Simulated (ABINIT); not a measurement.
# CsH (Fm-3m): G0W0 with and without spin-orbit coupling, part 2 of 2

Aim: spinor G0W0 for CsH (Fm-3m) beside the scalar-relativistic result.

ABINIT 10.8.3; PBEsol and many-body steps on it, plane waves. Known limits of the many-body steps: not at the basis limit; screening head approximate; no spin-orbit coupling in some runs.

So far. Step 4 (Scalar-relativistic): The gap on the mesh goes from 2.15 eV to 4.09 eV, a correction of +1.94 eV. Step 5 (Empty states on the mesh, 4×4×4 mesh, 78 bands): On this mesh the gap is 2.143 eV.

The database entry behind the starting cell differs from later determinations by our own check (0.1 to 0.3 % short, probably kX units), so it need not match the best structure at ambient conditions.

**6. Screening, 4×4×4 mesh, 72 bands, screening to 98 eV**

This step: RPA screening on PBEsol with spin-orbit coupling, plane waves, norm-conserving pseudopotentials.

Contents of run.abi:

```
acell 3*1.0 Angstrom
rprim 
  -0.000000000000 3.188000000000 3.188000000000
  3.188000000000 -0.000000000000 3.188000000000
  3.188000000000 3.188000000000 -0.000000000000
ntypat 2
znucl 55 1
natom 2
typat 1 2
xred 
  0.000000000000 0.000000000000 0.000000000000
  0.500000000000 0.500000000000 0.500000000000
pp_dirpath "pseudos"
pseudos "Cs.upf, H.upf"
ecut 32
nspinor 2
ngkpt 4 4 4
nshiftk 1
shiftk 0 0 0
kptopt 1
chksymbreak 0
istwfk *1
occopt 1
irdwfk 1
optdriver 3
nband 72
ecuteps 3.6
inclvkb 0
awtr 1
symchi 1
indata_prefix "in"
outdata_prefix "out"
tmpdata_prefix "tmp"
```

Launch:

```bash
> OMP_NUM_THREADS=1 mpirun -n 4 abinit run.abi > log
```

Numbers of over 12 decimals in the logs are rounded to 6 here.

The log of the run:

```text
.Version 10.8.3 of ABINIT. v10.8.2 released Aug 2026.

 Symmetries : space group Fm -3 m (#225); Bravais cF (face-center cubic)
[... echo of the input left out ...]
== DATASET  1 ==================================================================
-   mpi_nproc: 4, omp_nthreads: 1 (-1 if OMP is not activated)

--- !DatasetInfo
iteration_state: {dtset: 1, }
dimensions: {natom: 2, nkpt: 8, mband: 72, nsppol: 1, nspinor: 2, nspden: 1, mpw: 3828, }
cutoff_energies: {ecut:  32.0, pawecutdg:  -1.0, }
electrons: {nelect:   1.00000000E+01, charge:   0.00000000E+00, occopt:   1.00000000E+00, tsmear:   1.00000000E-02, }

 SCREENING: Calculation of the susceptibility and dielectric matrices

 Based on a program developped by R.W. Godby, V. Olevano, G. Onida, and L. Reining.
 Incorporated in ABINIT by V. Olevano, G.-M. Rignanese, and M. Torrent.
.Using double precision arithmetic ; gwpc =  8

[... cell and pseudopotentials left out ...]
--------------------------------------------------------------------------------

 ==== K-mesh for the wavefunctions ====
 Number of points in the irreducible wedge :     8
[... list of points left out ...]
 Together with 48 symmetry operations and time-reversal symmetry
 yields    64 points in the full Brillouin Zone.

 ==== Q-mesh for the screening function ====
 Number of points in the irreducible wedge :     8
[... list of points left out ...]
 Together with 48 symmetry operations and time-reversal symmetry
 yields    64 points in the full Brillouin Zone.

 setmesh: FFT mesh size selected  =    30x   30x   30
          total number of points  =        27000

 vcoul_init : cutoff-mode = AUXILIARY_FUNCTION
 q-points for optical limit:   1
     1)      0.000010    0.000020    0.000030

- screening: taking advantage of time-reversal symmetry
- Maximum band index for partially occupied states nbvw = 10
- Remaining bands to be divided among processors   nbcw = 62
- Number of bands treated by each node ~15

 Number of electrons calculated from density =   10.0000; Expected =   10.0000
 average of density, n =  0.022867
 r_s =    2.1856
 omega_plasma =   14.5870 [eV]

 calculating chi0 at frequencies [eV] :
  1    0.000000E+00    0.000000E+00
  2    0.000000E+00    1.458696E+01

--------------------------------------------------------------------------------
  q-point number  1        q = ( 0.000000, 0.000000, 0.000000) [r.l.u.]
--------------------------------------------------------------------------------
[... chi0 elements left out ...]
 For q-point:  0.000010 0.000020 0.000030
  dielectric constant =   2.9551
  dielectric constant without local fields =   3.4001

  Average fulfillment of the sum rule on Im[epsilon] for q-point    1 :     60.82  [%]
[... wings left out ...]
  q-point number  2        q = ( 0.250000, 0.000000, 0.000000) [r.l.u.]
--------------------------------------------------------------------------------
[... chi0 elements left out ...]
  Average fulfillment of the sum rule on Im[epsilon] for q-point    2 :     89.77  [%]

 [... 6 further q-points ...]
```

Wall time 28 s (4 MPI ranks of Arm Neoverse V2, shared host); peak memory 1.1 GiB; 1.9 min of CPU time.

This step gave:

| Property | Result |
| --- | --- |
| ε∞ with local fields, on this mesh, along the program's q direction | 2.955 |
| the same without local fields | 3.400 |
| plasma frequency | 14.59 eV |
| plane waves in the screening matrix | 137 |

**7. With spin-orbit coupling**

This step: G0W0 on PBEsol with spin-orbit coupling, plane waves, norm-conserving pseudopotentials.

run.abi, as its differences from that of step 6:

```diff
@@ -24,8 +24,17 @@
 irdwfk 1
-optdriver 3
+optdriver 4
 nband 72
+gwcalctyp 0
+ecutsigx 32
+symsigma 0
+nkptgw 2
+kptgw 
+  0.5000000000 0.0000000000 0.0000000000
+  0.0000000000 0.0000000000 0.0000000000
+bdgw 
+  7 14
+  5 14
 ecuteps 3.6
-inclvkb 0
-awtr 1
-symchi 1
+irdscr 1
+ppmodel 1
 indata_prefix "in"
```

The log of the run:

```text
.Version 10.8.3 of ABINIT. v10.8.2 released Aug 2026.

 Symmetries : space group Fm -3 m (#225); Bravais cF (face-center cubic)
[... echo of the input left out ...]
== DATASET  1 ==================================================================
-   mpi_nproc: 4, omp_nthreads: 1 (-1 if OMP is not activated)

--- !DatasetInfo
iteration_state: {dtset: 1, }
dimensions: {natom: 2, nkpt: 8, mband: 72, nsppol: 1, nspinor: 2, nspden: 1, mpw: 3828, }
cutoff_energies: {ecut:  32.0, pawecutdg:  -1.0, }
electrons: {nelect:   1.00000000E+01, charge:   0.00000000E+00, occopt:   1.00000000E+00, tsmear:   1.00000000E-02, }

 SIGMA: Calculation of the GW corrections

 Based on a program developped by R.W. Godby, V. Olevano, G. Onida, and L. Reining.
 Incorporated in ABINIT by V. Olevano, G.-M. Rignanese, and M. Torrent.
.Using double precision arithmetic ; gwpc =  8

[... cell and pseudopotentials left out ...]
--------------------------------------------------------------------------------

 ==== K-mesh for the wavefunctions ====
 Number of points in the irreducible wedge :     8
[... list of points left out ...]
 Together with 48 symmetry operations and time-reversal symmetry
 yields    64 points in the full Brillouin Zone.

 ==== Q-mesh for screening function ====
 Number of points in the irreducible wedge :     8
[... list of points left out ...]
 Together with 48 symmetry operations and time-reversal symmetry
 yields    64 points in the full Brillouin Zone.

 vcoul_init : cutoff-mode = AUXILIARY_FUNCTION
 q-points for optical limit:   1
     1)      0.000010    0.000020    0.000030
 setmesh: FFT mesh size selected  =    45x   45x   45
          total number of points  =        91125

 Number of electrons calculated from density =   10.0000; Expected =   10.0000
[...]
number of omega for Sigma on real axis              0
 max omega for Sigma on real axis  [eV]           0.00
 zcut for avoiding poles [eV]                     0.10

 EPSILON^-1 parameters (SCR file):
 dimension of the eps^-1 matrix on file            137
 dimension of the eps^-1 matrix used               137
 number of plane-waves for wavefunctions          3767
 number of bands                                    72
 number of q-points in IBZ                           8
 number of frequencies                               2
 number of real frequencies                          1
 number of imag frequencies                          1

 matrix elements of self-energy operator (all in [eV])

 Perturbative Calculation

--- !SelfEnergy_ee
iteration_state: {dtset: 1, }
kpoint     : [   0.500,    0.000,    0.000, ]
spin       : 1
KS_gap     :    2.143
QP_gap     :    4.073
Delta_QP_KS:    1.930
data: !SigmaeeData |
     Band     E0 <VxcDFT>   SigX SigC(E0)      Z dSigC/dE  Sig(E)    E-E0       E
        7  -5.587 -12.856 -17.254   2.510   0.790  -0.267 -14.347  -1.491  -7.078
        8  -5.587 -12.856 -17.254   2.510   0.790  -0.267 -14.347  -1.491  -7.078
        9   1.870 -10.175 -13.460   1.896   0.780  -0.282 -11.258  -1.083   0.787
[...]
--- !SelfEnergy_ee
iteration_state: {dtset: 1, }
kpoint     : [   0.000,    0.000,    0.000, ]
spin       : 1
KS_gap     :    6.897
QP_gap     :    9.433
Delta_QP_KS:    2.536
data: !SigmaeeData |
     Band     E0 <VxcDFT>   SigX SigC(E0)      Z dSigC/dE  Sig(E)    E-E0       E
[...]
13   6.988  -7.922  -3.358  -3.016   0.821  -0.217  -6.650   1.272   8.260
       14   6.988  -7.922  -3.358  -3.016   0.821  -0.217  -6.651   1.272   8.260

== END DATASET(S) ==============================================================
================================================================================

 -outvars: echo values of variables after computation  --------
           etotal      0.0000000000E+00
            nband          72
             nkpt           8
          spgroup         225
 [... the other variables as echoed above ...]

 Calculation completed.
```

Wall time 57 s (4 MPI ranks); peak memory 1.1 GiB; 3.8 min of CPU time.

Numbers from this step:

* G0W0 gap on the points computed: 4.073 eV
* starting gap on the mesh: 2.143 eV
* k of the valence top: 0.5, 0, 0
* k of the conduction bottom: 0.5, 0, 0
* Z at the valence top: 0.78
* Z at the conduction bottom: 0.836
* least direct G0W0 gap on the computed points: 4.073 eV

Against G0W0 in ABINIT (4×4×4 mesh, 36 bands, screening to 98 eV, Godby-Needs plasmon pole), the gap moves by −0.015 eV.

**8. The runs together**

Times are wall times on 4 MPI ranks of Arm Neoverse V2, shared host, good to a factor of about two. A run's time includes the screening step that it read.

```csv
run,mesh,bands,screening cutoff (eV),DFT gap (eV),gap on the mesh (eV),direct (eV),ε∞ used,time
scalar-relativistic,4×4×4,36,98,2.149,4.088,4.088,2.94,7.7 s
with spin-orbit coupling,4×4×4,72,98,2.143,4.073,4.073,2.96,85 s
```

**9. Results**

```json
{"scalar-relativistic": "4.088 eV", "with spin-orbit coupling": "4.073 eV", "known limits": "not at the basis limit; screening head approximate; no spin-orbit coupling in some runs"}
```

With spin-orbit coupling: −0.015 eV against scalar-relativistic, −0.006 eV of it in the start. Bands and cutoff are finite, so the gap is not at the basis limit. The miss can reach some tenths of an eV and take either sign; the mesh is an error of its own. In the G0W0 runs levels were corrected at 2 k points alone, so a gap called «on the mesh» is the least over those, and an edge elsewhere would be missed. The long-wavelength limit of the screening leaves out the non-local commutator, which shifts ε∞.

[Paths, hosts, dates, memory and timing lines, banners, echoed tables and standing remarks are left out of the program output.]

[Logs are printed without paths, hosts, clocks, repeated set-up lines and the standing remarks that a program may print on its own settings, such as how far it seeks lower states.]

[Runs of the session that timed out or met a known fault of the program may be left out.]

[Hosts, paths, dates, database ids (printed as entryN), source tags and the programs' standing remarks are cut or masked in the printed files.]

[G0W0 gaps are taken among the corrected bands and points alone; a level outside them can change the order at an edge.]

[Where the unnamed code stands beside ABINIT at settings called matched, ABINIT's density can come from a denser mesh and the files from another edition; pairs whose starting gaps differed by over 0.03 eV were left out, so agreement reads better than it is.]
